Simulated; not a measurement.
# HfIN (layers cut from the bulk crystal): the gap up the ladder of methods

Which level of theory is worth its cost for the gap of HfIN (layers cut from the bulk crystal)?

Method: density functionals, hybrids and G0W0, plane waves, PAW.

### 1. Starting point

The cell holds 12 atoms: 4 I, 4 Hf and 4 N. Its edges and angles: a = 3.639 Å, b = 3.639 Å, c = 57.100 Å, α = 90.0°, β = 90.0°, γ = 120.0°. It derives from HfIN. Regions: layer 1, 6 atoms (2 I, 2 Hf and 2 N); layer 2, 6 atoms (2 I, 2 Hf and 2 N). Vacuum lies along c.

The structure was relaxed with PBEsol-D3(BJ). At the settings of the band run the largest force is still 0.11 eV/Å. The runs that relaxed it are not among those shown. Spin-orbit coupling is left out unless a step names it. The Coulomb interaction is cut off across the vacuum.

### 2. PBEsol on the 6×6×1 mesh

Levels along a band path, at the cheap level, show where the edges lie and whether the meshes to come will hold them.

This step: DFT, PBEsol, plane waves, PAW; PAW set soft_1.

input.yaml reads:

```yaml
crystal:
  lattice:
    - [3.6386753935, 0.0, 0.0]
    - [-1.8193376967, 3.1511853269, 0.0]
    - [0.0, 0.0, 57.1]
  atoms:
    - { symbol: I, position: [0.6069530733, 0.3930469267, 0.3513734926] }
    - { symbol: Hf, position: [0.27361974, 0.72638026, 0.3894079724] }
    - { symbol: "N", position: [0.9402864067, 0.0597135933, 0.3963439252] }
    - { symbol: "N", position: [0.27361974, 0.72638026, 0.4267666621] }
    - { symbol: Hf, position: [0.9402864067, 0.0597135933, 0.433697563] }
    - { symbol: I, position: [0.6069530733, 0.3930469267, 0.4716045583] }
    - { symbol: I, position: [0.9402864067, 0.0597135933, 0.5283954417] }
    - { symbol: Hf, position: [0.6069530733, 0.3930469267, 0.566302437] }
    - { symbol: "N", position: [0.27361974, 0.72638026, 0.5732333379] }
    - { symbol: "N", position: [0.6069530733, 0.3930469267, 0.6036560748] }
    - { symbol: Hf, position: [0.27361974, 0.72638026, 0.6105920276] }
    - { symbol: I, position: [0.9402864067, 0.0597135933, 0.6486265074] }
  periodic: [true, true, false]
kpoints:
  mp_grid: { grid: [6, 6, 1] }
  band_path:
    path:
      - [0, 0, 0]
      - [0.5, 0, 0]
      - [0.3333333333333, 0.3333333333333, 0]
      - [0, 0, 0]
    npoints: 10
hamiltonian:
  xc: pbesol
  pseudopotentials: { kind: paw, paw: { folder: soft_1 }, xc_functional: pbe }
scf:
  occupations: { method: fermi_dirac, width: 0.02 }
  n_extra_bands: 8
output:
  eigenvalues: true
  forces: true
  stress: true
  write_density: true
  write_potential: true
  elf: true
  volumetric_format: npy
```

Command:

```bash
$ dft run input.yaml --threads 2 --pin off --max-ram 92160MiB --backend cuda --events-out ev --progress --plain --runs-dir out --devices 1 --max-vram 13GiB
```

Numbers of over 12 decimals in the logs are rounded to 6 here.

The log of the run:

```text
scf.n_extra_bands = 8 over 96 filled bands (N_el = 192.0): the run solves 104 bands
GPUs: using 1 of 1 available (devices: 1).
Engine: dft, x86_64-unknown-linux-gnu
Pseudopotentials: kind: paw
Pseudopotential: I, paw, valence charge 17, recommended cutoff 420 eV (normal), soft_1/I.paw
Pseudopotential: Hf, paw, valence charge 26, recommended cutoff 420 eV (normal), soft_1/Hf.paw
Pseudopotential: N, paw, valence charge 5, recommended cutoff 420 eV (normal), soft_1/N.paw
Functional definition: PBEsol
  exchange = pbesol_x
  correlation = pbesol_c
device memory: the entry about to start is reckoned to put 5.3 GiB on a device that reports 43.7 GiB free (of which the cap on the GPU budget leaves the run 13.0 GiB)
GPU FFT provider: cuFFT
GPU libraries: cuBLAS 13.8.2, cuFFT 12.4.0, cuSOLVER 12.3.4
Crystal: 12 atoms, lattice volume = 654.717 Å³
Basis set: ecut = 420 eV, 12599 PW (Γ), exchange–correlation on 50×50×768 points (8 copies of the dense FFT grid, shifted against one another)
Bands: 104, of which v1, the nominal top of the filled ones, is band 96 counted from 1 (95 counted from 0)
Symmetry: 12 space group operations
Space group: P-3m1 (ITA 164), of the structure as read, at distance tolerance 8.7e-5 Å
k-points: 7 of 36
Non-local potential: I, projectors of the file, l = 0: 2, l = 1: 2, l = 2: 2, l = 3: 1
Non-local potential: Hf, projectors of the file, l = 0: 3, l = 1: 2, l = 2: 2, l = 3: 3
Non-local potential: N, projectors of the file, l = 0: 2, l = 1: 2, l = 2: 1
PAW form: soft (Blöchl's): semilocal exchange-correlation on the pseudo side does not see the compensation charge
PAW frozen core: I, regenerated for the run's functional, and the local potential with it (the file was generated under x = pbe(κ = 0.804, μ = 0.219515), c = pbe(β = 0.066725))
PAW frozen core: Hf, regenerated for the run's functional, and the local potential with it (the file was generated under x = pbe(κ = 0.804, μ = 0.219515), c = pbe(β = 0.066725))
PAW frozen core: N, regenerated for the run's functional, and the local potential with it (the file was generated under x = pbe(κ = 0.804, μ = 0.219515), c = pbe(β = 0.066725))
PAW one-centre angular grid: I, 590 points (default); XC on 64 Gauss nodes
PAW one-centre angular grid: Hf, 590 points (default); XC on 64 Gauss nodes
PAW one-centre angular grid: N, 110 points (default); XC on 64 Gauss nodes
Initial density: superposition of atomic densities (neutral atoms: chi_scale 0, normalization atom)
Initial wavefunctions: pseudopotential atomic-orbital guess
GPU buffer pool allocated for 240000 grid points (all kernels)
GPU transforms: local potential and band sums: pruned to the plane-wave sphere, on 25×25×384
Functional: x = pbesol(κ = 0.804, μ = 0.123457), c = pbesol(β = 0.046)
SCF iter   1: F=—  HF=-93669.642073 eV  |F-HF|=—  |Δ(HF+E_count)|=         —  Δρ=7.24e-2  dr2=5.77e1  ethr=3.10e-3  ⟨swp⟩=10.4  Hψ=4187  notcnv=0
preconditioner: auto → LDOS  [insulator: Δε(μ)=0.075 eV  Ē_g=11.421 eV  σ=0.020 eV  W_gap=0.74  n_scr=142 (ndim 8)  ℏωp=15.9 eV  f_vac=0.641  D(μ)=1.37/eV (n_scr^D=10)  ε∞_Penn≈2.9  β→1.0]
SCF iter   2: F=—  HF=-93685.602297 eV  |F-HF|=—  |Δ(HF+E_count)|=    1.60e1  Δρ=1.28e-1  dr2=1.52e2  ethr=3.10e-3  ⟨swp⟩=8.6  Hψ=2531  notcnv=0  defer=21  recentre
SCF iter   3: F=—  HF=-93656.761891 eV  |F-HF|=—  |Δ(HF+E_count)|=    2.88e1  Δρ=1.38e-2  dr2=2.07e0  ethr=3.10e-3  ⟨swp⟩=5.4  Hψ=2255  notcnv=0  defer=11
SCF iter   4: F=—  HF=-93656.462291 eV  |F-HF|=—  |Δ(HF+E_count)|=   3.00e-1  Δρ=5.65e-3  dr2=1.37e0  ethr=1.08e-3  ⟨swp⟩=4.1  Hψ=1537  notcnv=0  defer=18
SCF iter   5: F=—  HF=-93656.284832 eV  |F-HF|=—  |Δ(HF+E_count)|=   1.77e-1  Δρ=2.55e-3  dr2=2.61e-1  ethr=7.12e-4  ⟨swp⟩=4.7  Hψ=1439  notcnv=0  defer=16
SCF iter   6: F=—  HF=-93656.257718 eV  |F-HF|=—  |Δ(HF+E_count)|=   2.71e-2  Δρ=1.21e-3  dr2=8.15e-2  ethr=1.36e-4  ⟨swp⟩=4.3  Hψ=1289  notcnv=0  defer=16
SCF iter   7: F=—  HF=-93656.251126 eV  |F-HF|=—  |Δ(HF+E_count)|=   6.59e-3  Δρ=9.54e-4  dr2=1.46e-2  ethr=4.25e-5  ⟨swp⟩=6.4  Hψ=1259  notcnv=0  defer=16
SCF iter   8: F=—  HF=-93656.247936 eV  |F-HF|=—  |Δ(HF+E_count)|=   3.19e-3  Δρ=4.41e-4  dr2=8.15e-4  ethr=7.61e-6  ⟨swp⟩=4.1  Hψ=1379  notcnv=0  defer=15
SCF iter   9: F=—  HF=-93656.248319 eV  |F-HF|=—  |Δ(HF+E_count)|=   3.83e-4  Δρ=2.89e-4  dr2=7.96e-4  ethr=4.24e-7  ⟨swp⟩=3.4  Hψ=1803  notcnv=0  defer=15
SCF iter  10: F=—  HF=-93656.248632 eV  |F-HF|=—  |Δ(HF+E_count)|=   3.13e-4  Δρ=1.23e-4  dr2=1.82e-4  ethr=4.14e-7  ⟨swp⟩=2.9  Hψ=1327  notcnv=0  defer=15
SCF iter  11: F=—  HF=-93656.247972 eV  |F-HF|=—  |Δ(HF+E_count)|=   6.60e-4  Δρ=5.19e-5  dr2=1.75e-5  ethr=9.47e-8  ⟨swp⟩=3.7  Hψ=1697  notcnv=0  defer=15
SCF iter  12: F=—  HF=-93656.249172 eV  |F-HF|=—  |Δ(HF+E_count)|=   1.20e-3  Δρ=2.61e-5  dr2=3.46e-6  ethr=9.13e-9  ⟨swp⟩=3.0  Hψ=1746  notcnv=0  defer=15
SCF iter  13: F=—  HF=-93656.249174 eV  |F-HF|=—  |Δ(HF+E_count)|=   1.45e-6  Δρ=1.03e-5  dr2=7.72e-7  ethr=1.80e-9  ⟨swp⟩=3.1  Hψ=1371  notcnv=0  defer=15
SCF iter  14: F=—  HF=-93656.249174 eV  |F-HF|=—  |Δ(HF+E_count)|=   2.51e-7  Δρ=3.38e-6  dr2=1.44e-7  ethr=4.02e-10  ⟨swp⟩=3.4  Hψ=1585  notcnv=0  defer=15
SCF iter  15: F=-93656.249174 eV  HF=-93656.249174 eV  |F-HF|=1.54e-8  |Δ(HF+E_count)|=   2.04e-8  Δρ=1.45e-6  dr2=3.76e-8  ethr=5.21e-11  ⟨swp⟩=29.1  Hψ=9772  notcnv=0
SCF 1 converged in 15 iterations: F = -93656.249174 eV  dr2 = 3.76e-8
[...]
device memory: the entry about to start is reckoned to put 3.9 GiB on a device that reports 54.5 GiB free (of which the cap on the GPU budget leaves the run 13.0 GiB)
NSCF: frozen V_eff on 31 k-points
WARN: The output density's exchange-correlation potential varies sharply where the density is thin. Do not read a vacuum level from v_tot or v_xc, or from such a field of the output density. On a cell that repeats whose density bears no net charge and no dipole along the vacuum's axis use v_es (v_loc + v_h of the components); under efield.dipole_correction with no amplitude use v_es + v_field, which holds any externa [...]
SCF converged after 15 iterations
Free energy (F): -93656.249174 eV
Harris-Foulkes:  -93656.249174 eV  (|F-HF|=1.54e-8)
Internal energy: -93656.249174 eV  (E = F + TS)
E sigma→0 (E₀):  -93656.249174 eV
Fermi energy:    -4.469139 eV
--- Per-component energies (eV) ---
  E_band       = -5006.513845
  E_kinetic    = 2788.834159
  E_local      = -2332403.290043  (includes V_loc(G=0)·N_el)
  E_nonlocal   = 886.782782
  E_hartree    = 1163571.179247
  E_xc         = -1726.732191
  E_vxc        = -1767.579090  (∫ρ·V_xc dr)
  E_paw        = -49618.738772  (= ΣΔE_a)
  E_vpaw       = -1653.746008  (= ΣTr[D̂ρ^β])
  E_aug_tail   = -0.006443  (compensation charges beyond the density's cutoff)
  E_ewald      = 1122838.956923
  E_core_change = 6.765163  (= ΣΔE_core)
  E_smearing   = -0.000000  (= −TS)
  E_closure    = -0.000000  (closes the sum)
  Σ components = -93656.249174   (vs F -93656.249174, Δ=0.00e0)
--- Forces (eV/Å), atoms counted from 1 ---
  atom   1  I     -0.00000000    -0.00000000    -0.11391858
  atom   2  Hf    -0.00000000     0.00000000    -0.06346504
  atom   3  N      0.00000000    -0.00000000    -0.01451123
  atom   4  N     -0.00000000     0.00000000     0.00391900
  atom   5  Hf     0.00000000    -0.00000000    -0.01357164
  atom   6  I      0.00000000    -0.00000000     0.00541718
  atom   7  I     -0.00000000     0.00000000    -0.00541718
  atom   8  Hf    -0.00000000     0.00000000     0.01357164
  atom   9  N      0.00000000    -0.00000000    -0.00391900
  atom  10  N     -0.00000000     0.00000000     0.01451123
  atom  11  Hf     0.00000000    -0.00000000     0.06346504
  atom  12  I      0.00000000     0.00000000     0.11391858
  max |Σ_I F_I| component: 1.32e-16 eV/Å
--- 2D stress c σ (N/m, compression-positive) ---
        5.213037      -0.000000       0.000000
       -0.000000       5.213037       0.000000
        0.000000       0.000000       0.000000
  P = ½ c Tr σ = 5.2130 N/m
--- Band table (eV; the first three rows and the last of 7) ---
  k-point 0: bands = [... 92 lower, -4.9513, -4.9513, -4.8910, -4.8910, -2.8162, -2.7362, -2.7325, -2.7325, ... 4 higher]
  k-point 1: bands = [... 92 lower, -5.6051, -5.5753, -5.4213, -5.3183, -2.5960, -2.5184, -2.4538, -2.4214, ... 4 higher]
  k-point 2: bands = [... 92 lower, -6.3029, -6.1618, -6.1356, -6.0209, -2.2985, -2.2225, -2.1858, -2.1483, ... 4 higher]
  k-point 6: bands = [... 92 lower, -7.2491, -7.1359, -6.2060, -6.2060, -4.0343, -4.0343, -2.7232, -2.7232, ... 4 higher]
```

The job ended after 13 s (1 × NVIDIA H100 80GB HBM3 (shared by 6 runs) with 2 threads of AMD EPYC 7R13 (Zen 3), shared host; peak memory 1.3 GiB; 13 s of CPU time).

Numbers from this step:

```yaml
filled_bands: 96
gap: 0.8567 eV
valence_top_at: Γ
conduction_bottom_at: K
least_direct_gap: 2.075 eV
cell_height: 57.10 Å
thickness_between_outer_atoms: 16.97 Å
ionisation_potential_top_face: 4.891 eV
electron_affinity_top_face: 4.034 eV
```

The gap is indirect, with the least direct gap 1.22 eV higher.

### 3. PBEsol+SOC on the 6×6×1 mesh

The many-body steps leave out spin-orbit coupling, so its effect is taken from a two-component run, with twice the bands.

This step: DFT, PBEsol with spin-orbit coupling, plane waves, PAW; PAW set soft_1.

Edit input.yaml of step 2 so:

```diff
@@ -22,14 +22,13 @@
   band_path:
-    path:
-      - [0, 0, 0]
-      - [0.5, 0, 0]
-      - [0.3333333333333, 0.3333333333333, 0]
-      - [0, 0, 0]
-    npoints: 10
+    path: [[0.0, 0.0, 0.0], [0.5, 0.0, 0.0], [0.3333333333, 0.3333333333, 0.0]]
+    npoints: 1
 hamiltonian:
   xc: pbesol
-  pseudopotentials: { kind: paw, paw: { folder: soft_1 }, xc_functional: pbe }
+  pseudopotentials: { kind: paw_fr, paw: { folder: soft_1 }, xc_functional: pbe }
 scf:
   occupations: { method: fermi_dirac, width: 0.02 }
-  n_extra_bands: 8
+  n_extra_bands: 16
+magnetization:
+  noncollinear: true
+  spin_orbit: true
 output:
@@ -38,5 +37 @@
   stress: true
-  write_density: true
-  write_potential: true
-  elf: true
-  volumetric_format: npy
```

The log of the run:

```text
[...]
GPUs: using 1 of 1 available (devices: 1).
[...]
non-collinear run that drives no moment, with spin-orbit: no starting moment large enough to seed its density (crystal.atoms[].spin), no starting occupations that ask for one, no magnetisation constraint and no magnetic field, so the semilocal B_xc is pinned to zero
[...]
GPU FFT provider: cuFFT
GPU libraries: cuBLAS 13.8.2, cuFFT 12.4.0, cuSOLVER 12.3.4
Crystal: 12 atoms, lattice volume = 654.717 Å³
Basis set: ecut = 420 eV, 12599 PW (Γ), exchange–correlation on 50×50×768 points (8 copies of the dense FFT grid, shifted against one another)
Bands: 208, of which v1, the nominal top of the filled ones, is band 192 counted from 1 (191 counted from 0)
Symmetry: 12 space group operations + 12 with time reversal
[...]
k-points: 7 of 36
[...]
atom   8  Hf     0.00000000     0.00000000     0.04706722
  atom   9  N      0.00000000    -0.00000000    -0.00439279
  atom  10  N     -0.00000000     0.00000000     0.01417803
  atom  11  Hf     0.00000000    -0.00000000     0.02990908
  atom  12  I      0.00000000    -0.00000000     0.11935466
  max |Σ_I F_I| component: 3.70e-17 eV/Å
--- 2D stress c σ (N/m, compression-positive) ---
        4.892497      -0.000000       0.000000
       -0.000000       4.892497       0.000000
        0.000000       0.000000       0.000000
  P = ½ c Tr σ = 4.8925 N/m
--- Band table (eV; the first three rows and the last of 7) ---
  k-point 0: bands = [... 188 lower, -4.5318, -4.5318, -4.4641, -4.4641, -2.8694, -2.8694, -2.8321, -2.8321, ... 12 higher]
  k-point 1: bands = [... 188 lower, -5.2538, -5.2538, -5.1521, -5.1521, -2.5770, -2.5770, -2.5023, -2.5023, ... 12 higher]
  k-point 2: bands = [... 188 lower, -6.0043, -6.0043, -5.8270, -5.8270, -2.3078, -2.3078, -2.2631, -2.2631, ... 12 higher]
  k-point 6: bands = [... 188 lower, -6.1778, -6.1778, -6.1752, -6.1752, -4.0277, -4.0277, -4.0223, -4.0223, ... 12 higher]
[key lines of the parts left out:]
SCF converged after 13 iterations
Magnetization: |M| = 0.0000 μB,  M = (+0.0000, +0.0000, +0.0000) μB
Free energy (F): -93741.014303 eV
Fermi energy:    -4.258186 eV
```

Wall time 20 s (1 × NVIDIA H100 80GB HBM3 (shared by 6 runs) with 2 threads); peak memory 1.5 GiB.

This step gave:

```yaml
gap: 0.4364 eV
valence_top_at: Γ
conduction_bottom_at: K
least_direct_gap: 1.595 eV
cell_height: 57.10 Å
thickness_between_outer_atoms: 16.97 Å
ionisation_potential_top_face: 4.464 eV
electron_affinity_top_face: 4.028 eV
```

The gap stands −0.42 eV against PBEsol.

[end of part 1 of 2]

[Paths, hosts, dates, memory and timing lines, banners, echoed tables and standing remarks are left out of the program output.]

[Logs are printed without paths, hosts, clocks, repeated set-up lines and the standing remarks that a program may print on its own settings, such as how far it seeks lower states.]

[Runs of the session that timed out or met a known fault of the program may be left out.]

[Cells called generated may have been cut or substituted from an entry of the Crystallography Open Database or the Materials Project.]

[Hosts, paths, dates, database ids (printed as entryN), source tags and the programs' standing remarks are cut or masked in the printed files.]
